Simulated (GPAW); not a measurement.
# Energy-loss spectra of AlP at finite momentum

What would EELS show for AlP at finite q? The cell comes from an older database entry, whose edges can differ from later determinations, mostly by under a per cent.

Main program and level: GPAW 26.7.0; DFT, PBE, plane-wave PAW (GPAW data sets), scalar-relativistic, RPA, finite momentum transfer.

The database entry behind the starting cell differs from later determinations by our own check (0.1 to 0.3 % short, probably kX units), so it need not match the best structure at ambient conditions.

## Step 1: Set-up

Symmetry: F-43m, No. 216, cubic system. Conventional cell: a = 5.451 Å, b = 5.451 Å, c = 5.451 Å, α = 90.00°, β = 90.00°, γ = 90.00°. P has 4 Al at 2.36 Å nearest. Al has 4 P at 2.36 Å nearest. Farther neighbours are not listed.

## Step 2: Ground state

The self-consistent density comes first; it also tells whether there is a gap, which decides the occupations and the need for a Drude term.

This step: DFT, PBE, plane-wave PAW (GPAW data sets), scalar-relativistic, ground state (GPAW 26.7.0).

gs.py reads:

```python
from ase import Atoms
from ase.dft.bandgap import bandgap
from gpaw import GPAW, PW, FermiDirac

atoms = Atoms(['P', 'Al'],
              cell=[[0.000000000000, 2.725500000000, 2.725500000000],
                    [2.725500000000, 0.000000000000, 2.725500000000],
                    [2.725500000000, 2.725500000000, 0.000000000000]],
              scaled_positions=[[0.750000000000, 0.750000000000, 0.750000000000],
                                [0.000000000000, 0.000000000000, 0.000000000000]],
              pbc=[True, True, True])
atoms.calc = GPAW(mode=PW(500), xc='PBE', kpts={'size': (7, 7, 7), 'gamma': True},
                  occupations=FermiDirac(0.05), maxiter=150, txt='gs.txt')
print('energy (eV)', atoms.get_potential_energy())
print('Fermi level (eV)', atoms.calc.get_fermi_level())
print('valence electrons', atoms.calc.get_number_of_electrons())
print('gap (eV)', bandgap(atoms.calc, output=None)[0])
print('direct gap (eV)', bandgap(atoms.calc, direct=True, output=None)[0])
atoms.calc.write('gs.gpw')
```

Command:

```bash
$ OMP_NUM_THREADS=1 python gs.py
```

Numbers of over 12 decimals in the logs are rounded to 6 here.

What it wrote:

```text
__  _  _
 | _ |_)|_||  |
 |__||  | ||/\| - 26.7.0

Versions:
  Python: 3.12.14
  ASE:    3.29.0
  Numpy:  2.5.5
  Scipy:  1.18.1
  Libxc:  7.0.0

Input parameters:
  mode=PW(ecut=500.0),
  kpts=MonkhorstPack(size=(7, 7, 7), gamma=True),
  maxiter=150,
  occupations=Occupations(name='fermi-dirac', width=0.05, fixmagmom=False),
  xc=XC(name='PBE')

Diagonalizing LCAO Hamiltonian
Converting LCAO to pw mode

[...]
|          6 |         8.862 |     0.000 |
|          7 |         8.862 |     0.000 |

Gap: 1.696 eV
Transition (v -> c):
  (s=0, k=0, n=3, [0.00, 0.00, 0.00]) -> (s=0, k=16, n=4, [0.43, 0.43, 0.00])
Direct/indirect transitions are different
Direct gap: 3.343 eV
Transition at: (s=0, k=0, n=3, [0.00, 0.00, 0.00])

--- standard output ---
energy (eV) -10.323186
Fermi level (eV) 5.133052
valence electrons 8.0
gap (eV) 1.696117
direct gap (eV) 3.343276
[key lines of the parts left out:]
Converged in 8 steps
Free energy:     -10.323186
dipole moment: (-6.402293, -6.402293, -6.402293)  # |e|*Ang
```

Wall time 2.8 s (1 thread of Arm Neoverse V2, shared host); peak memory 0.13 GiB.

This step gave:

| Quantity | Value |
| --- | --- |
| energy | -10.32 eV |
| Fermi energy | 5.133 eV |
| gap on the k-mesh | 1.696 eV |
| direct gap on the mesh | 3.343 eV |
| electrons | 8 |

There is a gap, 1.70 eV on this mesh (points off the mesh can give less).

## Step 3: Bands for the response

The response needs many more empty bands than the density does.

This step: DFT, PBE, plane-wave PAW (GPAW data sets), scalar-relativistic, bands at fixed density (GPAW 26.7.0).

nscf.py reads:

```python
from ase.dft.bandgap import bandgap
from gpaw import GPAW, FermiDirac

calc = GPAW('gs.gpw').fixed_density(kpts={'size': (11, 11, 11), 'gamma': True}, nbands=32, convergence={'bands': 26},
                                    occupations=FermiDirac(0.001), txt='nscf.txt')
print('gap (eV)', bandgap(calc, output=None)[0])
print('direct gap (eV)', bandgap(calc, direct=True, output=None)[0])
print('top band over the Fermi level (eV)', min(calc.get_eigenvalues(kpt=k)[25] for k in range(len(calc.get_ibz_k_points()))) - calc.get_fermi_level())
calc.write('full.gpw', mode='all')
```

Command:

```bash
$ OMP_NUM_THREADS=1 python nscf.py
```

What it wrote:

```text
Diagonalizing LCAO Hamiltonian
Converting LCAO to pw mode
convergence criteria:
- Maximum integral of absolute [eigenst]ate change: 4e-08 eV^2 / valence electron
maximum number of iterations: 150

SCF iterations
|iter     |      energy | eigst |  dens |
|iter:   1||             | +3.48 |       |
|iter:   2||             | +1.73 |       |
|iter:   3||             | -0.47 |       |
[...]
|iter:   7||             | -6.39 |       |
|iter:   8||             | -7.39 |       |
|iter:   9||             | -8.00c|       |
SCF steps: 9
  __  _  _
 | _ |_)|_||  |
 |__||  | ||/\| - 26.7.0

Versions:
  Python: 3.12.14
  ASE:    3.29.0
  Numpy:  2.5.5
  Scipy:  1.18.1
  Libxc:  7.0.0

Input parameters:
  mode=PW(ecut=500.0),
  convergence={'bands': 26},
  gpts=array([20, 20, 20]),
  kpts=MonkhorstPack(size=(11, 11, 11), gamma=True),
  maxiter=150,
  nbands=32,
  occupations=Occupations(name='fermi-dirac', width=0.001, fixmagmom=False),
  parallel={},
  xc=XC(name='PBE')

--- standard output ---
gap (eV) 1.619547
direct gap (eV) 3.343276
top band over the Fermi level (eV) 28.507079
```

The job ended after 19 s (1 thread; peak memory 0.17 GiB).

Read-outs, printed or worked out from the files:

```
gap on the k-mesh : 1.620 eV
```

## Step 4: Loss at finite momentum

The inverse dielectric function at finite momentum is what electrons and inelastic X-rays measure.

This step: DFT, PBE, plane-wave PAW (GPAW data sets), scalar-relativistic, RPA, finite momentum transfer (GPAW 26.7.0).

eels.py reads:

```python
import numpy as np
from gpaw.response.df import DielectricFunction

df = DielectricFunction('full.gpw', frequencies={'type': 'nonlinear', 'domega0': 0.03, 'omega2': 8},
                        ecut=60,
                        eta=0.15,
                        nbands=26,
                        txt='df.txt')
for i, q_c in enumerate([[0.0909090909, 0.0000000000, 0.0000000000], [0.2727272727, 0.0000000000, 0.0000000000], [0.5454545455, 0.0000000000, 0.0000000000]]):
    df.get_eels_spectrum(xc='RPA', q_c=np.array(q_c), filename=f'eels_{i}.csv')
```

Command:

```bash
$ OMP_NUM_THREADS=1 python eels.py
```

What it wrote:

```text
Using integrator: PointIntegrator
NonLinearFrequencyDescriptor(from 0.000 to 45.181 eV, 452 points)
Nonperiodic BCs:  [False False False]
Using integrator: PointIntegrator
NonLinearFrequencyDescriptor(from 0.000 to 45.181 eV, 452 points)
Nonperiodic BCs:  [False False False]

Calculating chi0 body with:
    Ground state adapter containing:
    Number of spins: 1
    Number of kpoints: 1331
    Number of irreducible kpoints: 56
    Number of completely occupied states: 4
    Number of partially occupied states: 4

    Linear response parametrization:
    q_c: [0.0909090909, 0.0, 0.0]
    Number of frequency points: 452
    Planewave cutoff: 60.0
    Number of bands: 26
    Number of planewaves: 52
    Broadening (eta): 0.15

Integrating chi0 body.

Symmetries of q_c:
    Direct symmetries (Uq -> q): 6
    Indirect symmetries (TUq -> q): 0
In total 6 allowed symmetries.

286 groups of equivalent kpoints. 78.512397% reduction.

Integral kind: spectral function
```

The job ended after 13 s (1 thread; peak memory 0.25 GiB).

This step gave:

| Quantity | Value |
| --- | --- |
| centre of weight of the strongest loss peak in the window | 16.97 eV |

The momentum lies along (-0.58, 0.58, 0.58); shown as far as the bands summed reach, 28 eV. Loss function −Im 1/ε(q,E) against energy loss; read off at these points:

| energy loss (eV) | q = 0.18 Å⁻¹ | q = 0.54 Å⁻¹ | q = 1.09 Å⁻¹ |
| --- | --- | --- | --- |
| 0.0 | 0 | 0 | 0 |
| 1.0 | 0.00136 | 0.00113 | 7.7e-4 |
| 2.0 | 0.00296 | 0.00249 | 0.00170 |
| 3.0 | 0.00545 | 0.00718 | 0.00415 |
| 4.0 | 0.0252 | 0.0155 | 0.0118 |
| 5.0 | 0.0587 | 0.0345 | 0.0188 |
| 6.0 | 0.0939 | 0.0700 | 0.0479 |
| 7.0 | 0.113 | 0.0961 | 0.0767 |
| 8.0 | 0.181 | 0.149 | 0.118 |
| 9.0 | 0.257 | 0.186 | 0.164 |
| 10.0 | 0.281 | 0.269 | 0.193 |
| 11.0 | 0.380 | 0.320 | 0.225 |
| 12.0 | 0.519 | 0.464 | 0.290 |
| 13.0 | 0.696 | 0.730 | 0.391 |
| 14.0 | 1.35 | 0.954 | 0.463 |
| 15.0 | 2.14 | 1.33 | 0.563 |
| 15.7 | 3.08 | 1.73 | 0.618 |
| 16.0 | 2.82 | 1.72 | 0.722 |
| 17.0 | 3.03 | 2.54 | 0.971 |
| 17.3 | 3.08 | 2.56 | 0.976 |
| 18.0 | 2.99 | 2.79 | 1.23 |
| 18.7 | 2.22 | 2.81 | 1.26 |
| 19.0 | 2.02 | 2.61 | 1.32 |
| 20.0 | 1.30 | 1.78 | 1.85 |
| 21.0 | 0.752 | 1.29 | 1.68 |
| 21.8 | 0.604 | 0.958 | 2.03 |
| 22.0 | 0.580 | 0.913 | 1.95 |
| 23.0 | 0.432 | 0.630 | 1.60 |
| 24.0 | 0.302 | 0.454 | 1.03 |
| 25.0 | 0.269 | 0.301 | 0.770 |
| 26.0 | 0.248 | 0.241 | 0.589 |
| 27.0 | 0.189 | 0.178 | 0.393 |
| 28.0 | 0.156 | 0.123 | 0.256 |

The most distinct maxima of the loss function −Im 1/ε(q,E) (q = 0.18 Å⁻¹) lie at 15.7 and 17.3 eV, the highest at 17.3 eV.

## Step 5: Outcome

* centre of weight of the strongest loss peak in the window (loss at finite momentum, q = 0.18 per Å): 17.0 eV

At q = 0.18 Å⁻¹ the loss function has distinct maxima near 15.7 eV, 17.2 eV and 17.9 eV. Heights and fine structure depend on the k-mesh and the broadening typed. The window ends at 28 eV, and stronger loss can lie above it. Excitons are missing, and the PBE gap sets the onset of loss too low as a rule.

[Machine, clock and banner lines and Python warnings are left out of the logs.]

[Logs are printed without paths, hosts, clocks, repeated set-up lines and the standing remarks that a program may print on its own settings, such as how far it seeks lower states.]

[Hosts, paths, dates, database ids (printed as entryN), source tags and the programs' standing remarks are cut or masked in the printed files.]
